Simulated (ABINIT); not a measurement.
# Quasiparticle gap of PbI2 (P-3m1) in ABINIT, part 3 of 3

Aim: the G0W0 gap of PbI2 (P-3m1) on PBE, step by step.

ABINIT 10.8.3; PBE and many-body steps on it, plane waves. Known limits of the many-body steps: not at the basis limit; no spin-orbit coupling; coarse k mesh.

So far. Step 3 (Bands along the symmetry lines): The gap is 2.233 eV, as in the run before at this level. Step 4 (Empty states on the mesh, 3×3×2 mesh, 925 bands): On this mesh the gap is 2.233 eV.

### 5. Screening, 3×3×2 mesh, 364 bands, screening to 176.9 eV

The RPA dielectric matrix is built and inverted for each q.

This step: RPA screening on PBE, plane waves, norm-conserving pseudopotentials.

run.abi reads:

```
acell 3*1.0 Angstrom
rprim 
  4.554999999978 0.000000000005 0.000000000000
  -2.277499999993 3.944745714217 0.000000000000
  0.000000000000 0.000000000000 6.977000000000
ntypat 2
znucl 82 53
natom 3
typat 1 2 2
xred 
  0.000000000000 0.000000000000 0.000000000000
  0.333333333333 0.666666666667 0.265000000000
  0.666666666667 0.333333333333 0.735000000000
pp_dirpath "pseudos"
pseudos "Pb.upf, I.upf"
ecut 34
ngkpt 3 3 2
nshiftk 1
shiftk 0 0 0
kptopt 1
chksymbreak 0
istwfk *1
occopt 1
irdwfk 1
optdriver 3
nband 364
ecuteps 6.5
inclvkb 2
awtr 1
symchi 1
indata_prefix "in"
outdata_prefix "out"
tmpdata_prefix "tmp"
```

Run with:

```
> OMP_NUM_THREADS=1 mpirun -n 8 abinit run.abi > log
```

Numbers of over 12 decimals in the logs are rounded to 6 here.

The program printed:

```text
.Version 10.8.3 of ABINIT. v10.8.2 released Aug 2026.

 Symmetries : space group P-3 m 1 (#164); Bravais hP (primitive hexag.)
[... echo of the input left out ...]
== DATASET  1 ==================================================================
-   mpi_nproc: 8, omp_nthreads: 1 (-1 if OMP is not activated)

--- !DatasetInfo
iteration_state: {dtset: 1, }
dimensions: {natom: 3, nkpt: 6, mband: 364, nsppol: 1, nspinor: 1, nspden: 1, mpw: 8051, }
cutoff_energies: {ecut:  34.0, pawecutdg:  -1.0, }
electrons: {nelect:   7.20000000E+01, charge:   0.00000000E+00, occopt:   1.00000000E+00, tsmear:   1.00000000E-02, }

 SCREENING: Calculation of the susceptibility and dielectric matrices

 Based on a program developped by R.W. Godby, V. Olevano, G. Onida, and L. Reining.
 Incorporated in ABINIT by V. Olevano, G.-M. Rignanese, and M. Torrent.
.Using double precision arithmetic ; gwpc =  8

[... cell and pseudopotentials left out ...]
--------------------------------------------------------------------------------

 ==== K-mesh for the wavefunctions ====
 Number of points in the irreducible wedge :     6
[... list of points left out ...]
 Together with 12 symmetry operations and time-reversal symmetry
 yields    18 points in the full Brillouin Zone.

 ==== Q-mesh for the screening function ====
 Number of points in the irreducible wedge :     6
[... list of points left out ...]
 Together with 12 symmetry operations and time-reversal symmetry
 yields    18 points in the full Brillouin Zone.

 setmesh: FFT mesh size selected  =    30x   30x   50
          total number of points  =        45000

 vcoul_init : cutoff-mode = AUXILIARY_FUNCTION
 q-points for optical limit:   1
     1)      0.000010    0.000020    0.000030

- screening: taking advantage of time-reversal symmetry
- Maximum band index for partially occupied states nbvw = 36
- Remaining bands to be divided among processors   nbcw = 328
- Number of bands treated by each node ~41

 Number of electrons calculated from density =   72.0000; Expected =   72.0000
 average of density, n =  0.085106
 r_s =    1.4103
 omega_plasma =   28.1407 [eV]

 calculating chi0 at frequencies [eV] :
  1    0.000000E+00    0.000000E+00
  2    0.000000E+00    2.814074E+01

--------------------------------------------------------------------------------
  q-point number  1        q = ( 0.000000, 0.000000, 0.000000) [r.l.u.]
--------------------------------------------------------------------------------
[... chi0 elements left out ...]
 For q-point:  0.000010 0.000020 0.000030
  dielectric constant =   6.0840
  dielectric constant without local fields =   7.5536

  Average fulfillment of the sum rule on Im[epsilon] for q-point    1 :     76.28  [%]
[... wings left out ...]
  q-point number  2        q = ( 0.333333, 0.000000, 0.000000) [r.l.u.]
--------------------------------------------------------------------------------
[... chi0 elements left out ...]
  Average fulfillment of the sum rule on Im[epsilon] for q-point    2 :     79.39  [%]

 [... 4 further q-points ...]
```

It took 2.8 min on 8 MPI ranks of AMD EPYC 7R43, shared host; peak memory 4 GiB; 23 min of CPU time.

Numbers from this step:

```yaml
eps_infinity_with_local_fields_on_this_mesh_along_the_program_s_q_direction: 6.084
the_same_without_local_fields: 7.554
plasma_frequency: 28.14 eV
plane_waves_in_the_screening_matrix: 651
```

Local fields lower ε∞ by 19 %. On a Γ-centred mesh this coarse the value itself is usually too large, while a short band sum pulls it down.

### 6. Self-energy, 3×3×2 mesh, 364 bands, screening to 176.9 eV

The self-energy is evaluated for the states that the input lists, and the levels follow from it, in one-shot runs by the linearised quasiparticle equation.

This step: G0W0 on PBE, plane waves, norm-conserving pseudopotentials.

Changes to run.abi since step 5:

```diff
@@ -24,8 +24,17 @@
 irdwfk 1
-optdriver 3
+optdriver 4
 nband 364
+gwcalctyp 0
+ecutsigx 34
+symsigma 1
+nkptgw 2
+kptgw 
+  0.0000000000 0.0000000000 0.5000000000
+  0.0000000000 0.0000000000 0.0000000000
+bdgw 
+  34 39
+  34 39
 ecuteps 6.5
-inclvkb 2
-awtr 1
-symchi 1
+irdscr 1
+ppmodel 1
 indata_prefix "in"
```

The program printed:

```text
.Version 10.8.3 of ABINIT. v10.8.2 released Aug 2026.

 Symmetries : space group P-3 m 1 (#164); Bravais hP (primitive hexag.)
[... echo of the input left out ...]
== DATASET  1 ==================================================================
-   mpi_nproc: 8, omp_nthreads: 1 (-1 if OMP is not activated)

--- !DatasetInfo
iteration_state: {dtset: 1, }
dimensions: {natom: 3, nkpt: 6, mband: 364, nsppol: 1, nspinor: 1, nspden: 1, mpw: 8051, }
cutoff_energies: {ecut:  34.0, pawecutdg:  -1.0, }
electrons: {nelect:   7.20000000E+01, charge:   0.00000000E+00, occopt:   1.00000000E+00, tsmear:   1.00000000E-02, }

 SIGMA: Calculation of the GW corrections

 Based on a program developped by R.W. Godby, V. Olevano, G. Onida, and L. Reining.
 Incorporated in ABINIT by V. Olevano, G.-M. Rignanese, and M. Torrent.
.Using double precision arithmetic ; gwpc =  8

[... cell and pseudopotentials left out ...]
--------------------------------------------------------------------------------

 ==== K-mesh for the wavefunctions ====
 Number of points in the irreducible wedge :     6
[... list of points left out ...]
 Together with 12 symmetry operations and time-reversal symmetry
 yields    18 points in the full Brillouin Zone.

 ==== Q-mesh for screening function ====
 Number of points in the irreducible wedge :     6
[... list of points left out ...]
 Together with 12 symmetry operations and time-reversal symmetry
 yields    18 points in the full Brillouin Zone.

 vcoul_init : cutoff-mode = AUXILIARY_FUNCTION
 q-points for optical limit:   1
     1)      0.000010    0.000020    0.000030
 setmesh: FFT mesh size selected  =    40x   40x   72
          total number of points  =       115200

 Number of electrons calculated from density =   72.0000; Expected =   72.0000
 average of density, n =  0.085106
 r_s =    1.4103
 omega_plasma =   28.1407 [eV]

 === KS Band Gaps ===
  >>>> For spin  1
   Minimum direct gap =   2.2328 [eV], located at k-point      :   0.0000  0.0000  0.5000
   Fundamental gap    =   2.2328 [eV], Top of valence bands at :   0.0000  0.0000  0.5000
                                       Bottom of conduction at :   0.0000  0.0000  0.5000
 SIGMA fundamental parameters:
 PLASMON POLE MODEL  1
 number of plane-waves for SigmaX                 8051
 number of plane-waves for SigmaC and W            651
 number of plane-waves for wavefunctions          8051
 number of bands                                   364
 number of independent spin polarizations            1
 number of spinorial components                      1
 number of k-points in IBZ                           6
 number of q-points in IBZ                           6
 number of symmetry operations                      12
 number of k-points in BZ                           18
 number of q-points in BZ                           18
 number of frequencies for dSigma/dE                 9
 frequency step for dSigma/dE [eV]                0.25
 number of omega for Sigma on real axis              0
 max omega for Sigma on real axis  [eV]           0.00
 zcut for avoiding poles [eV]                     0.10

 EPSILON^-1 parameters (SCR file):
 dimension of the eps^-1 matrix on file            651
 dimension of the eps^-1 matrix used               651
 number of plane-waves for wavefunctions          8051
 number of bands                                   364
 number of q-points in IBZ                           6
 number of frequencies                               2
 number of real frequencies                          1
 number of imag frequencies                          1

 matrix elements of self-energy operator (all in [eV])

 Perturbative Calculation

--- !SelfEnergy_ee
iteration_state: {dtset: 1, }
kpoint     : [   0.000,    0.000,    0.500, ]
spin       : 1
KS_gap     :    2.233
QP_gap     :    3.120
Delta_QP_KS:    0.887
data: !SigmaeeData |
     Band     E0 <VxcDFT>   SigX SigC(E0)      Z dSigC/dE  Sig(E)    E-E0       E
       34   3.210 -13.620 -16.287   1.591   0.796  -0.256 -14.477  -0.857   2.354
       35   3.210 -13.620 -16.287   1.591   0.796  -0.256 -14.477  -0.857   2.354
       36   3.967 -13.940 -15.801   1.006   0.803  -0.246 -14.626  -0.686   3.281
       37   6.200  -9.975  -6.274  -3.457   0.824  -0.214  -9.774   0.201   6.401
       38   7.162 -10.947  -7.105  -3.467   0.818  -0.223 -10.641   0.307   7.468
       39   7.162 -10.947  -7.105  -3.467   0.818  -0.223 -10.641   0.307   7.468

--- !SelfEnergy_ee
iteration_state: {dtset: 1, }
kpoint     : [   0.000,    0.000,    0.000, ]
spin       : 1
KS_gap     :    3.191
QP_gap     :    4.211
Delta_QP_KS:    1.019
data: !SigmaeeData |
     Band     E0 <VxcDFT>   SigX SigC(E0)      Z dSigC/dE  Sig(E)    E-E0       E
       34   3.034 -13.447 -16.195   1.643   0.795  -0.257 -14.326  -0.878   2.155
       35   3.034 -13.447 -16.195   1.643   0.795  -0.257 -14.326  -0.878   2.155
       36   3.254 -13.538 -16.049   1.507   0.796  -0.256 -14.337  -0.799   2.455
       37   6.446 -10.164  -6.464  -3.432   0.821  -0.217  -9.944   0.220   6.666
       38   7.345 -11.219  -7.298  -3.517   0.816  -0.226 -10.890   0.329   7.674
       39   7.345 -11.219  -7.298  -3.517   0.816  -0.226 -10.890   0.329   7.674

== END DATASET(S) ==============================================================
================================================================================

 -outvars: echo values of variables after computation  --------
           etotal      0.0000000000E+00
            nband         364
             nkpt           6
          spgroup         164
 [... the other variables as echoed above ...]

 Calculation completed.
```

Elapsed: 73 s, on 8 MPI ranks; peak memory 3.9 GiB; 9.7 min of CPU time.

Numbers from this step:

```yaml
g0w0_gap_on_the_points_computed: 3.120 eV
starting_gap_on_the_mesh: 2.233 eV
k_of_the_valence_top: 0, 0, 0.5
k_of_the_conduction_bottom: 0, 0, 0.5
z_at_the_valence_top: 0.803
z_at_the_conduction_bottom: 0.824
least_direct_g0w0_gap_on_the_computed_points: 3.120 eV
```

The gap on the mesh goes from 2.23 eV to 3.12 eV, a correction of +0.89 eV.

Limits: finite bands, cutoff and mesh; no spin-orbit coupling; coarse k mesh. v1 is the top filled band, c1 the lowest empty one. The levels before and after the correction (eV, zero at the valence-band top of each column):

```
           conduction bottom  valence top
Kohn-Sham               2.23         0.00
     G0W0               3.12         0.00
```

```
                     level  energy (eV)
Kohn-Sham  (0 0 0.5) v3-v2       -0.757
Kohn-Sham     (0 0 0.5) v1        0.000
Kohn-Sham     (0 0 0.5) c1        2.233
Kohn-Sham  (0 0 0.5) c2-c3        3.194
     G0W0  (0 0 0.5) v3-v2       -0.927
     G0W0     (0 0 0.5) v1        0.000
     G0W0     (0 0 0.5) c1        3.120
     G0W0  (0 0 0.5) c2-c3        4.187
```

### 7. Where the time went

Times are wall times on 8 MPI ranks of AMD EPYC 7R43, shared host, good to a factor of about two.

```
                          step     time  share  memory (GiB)
                  ground state     92 s    5 %          0.96
bands along the symmetry lines  1.7 min    6 %           1.1
      empty states on the mesh   22 min   75 %           1.7
                     screening  2.8 min   10 %           4.0
                   self-energy     73 s    4 %           3.9
```

### 8. Outcome

```yaml
pbe_gap: 2.23 eV, direct
g0w0_gap_on_the_mesh: 3.12 eV
gw_settings: 3×3×2 mesh, 364 bands, screening to 176.9 eV, Godby-Needs plasmon pole
known_limits: not at the basis limit; no spin-orbit coupling; coarse k mesh
```

G0W0 moves the gap on the mesh from 2.23 eV to 3.12 eV (+0.89 eV), with Z of 0.80 and 0.82 at the edges. Local fields lower the RPA ε∞ on this mesh from 7.55 to 6.08; a Γ-centred mesh this coarse tends to raise both, most where the direct gap is narrow, while a short band sum lowers them. Only 2 of the mesh's irreducible points were corrected, so a valley elsewhere could overtake. The dearest step here is «empty states on the mesh». Bands and cutoff are finite, so the gap is not at the basis limit. The miss can reach some tenths of an eV and take either sign; the mesh is an error of its own. In the G0W0 run levels were corrected at 2 k points alone, so a gap called «on the mesh» is the least over those, and an edge elsewhere would be missed. The 3×3×2 mesh is coarse for this cell, which bears on the long-range parts of exchange and screening. Where an edge is built on 6p states of lead, bismuth or thallium, scalar-relativistic gaps usually stand too wide, by a few tenths to over one eV. The many-body steps are scalar-relativistic: spin-orbit coupling is not in them.

[Paths, hosts, dates, memory and timing lines, banners, echoed tables and standing remarks are left out of the program output.]

[Logs are printed without paths, hosts, clocks, repeated set-up lines and the standing remarks that a program may print on its own settings, such as how far it seeks lower states.]

[Runs of the session that timed out or met a known fault of the program may be left out.]

[Hosts, paths, dates, database ids (printed as entryN), source tags and the programs' standing remarks are cut or masked in the printed files.]

[G0W0 gaps are taken among the corrected bands and points alone; a level outside them can change the order at an edge.]

[Where the unnamed code stands beside ABINIT at settings called matched, ABINIT's density can come from a denser mesh and the files from another edition; pairs whose starting gaps differed by over 0.03 eV were left out, so agreement reads better than it is.]
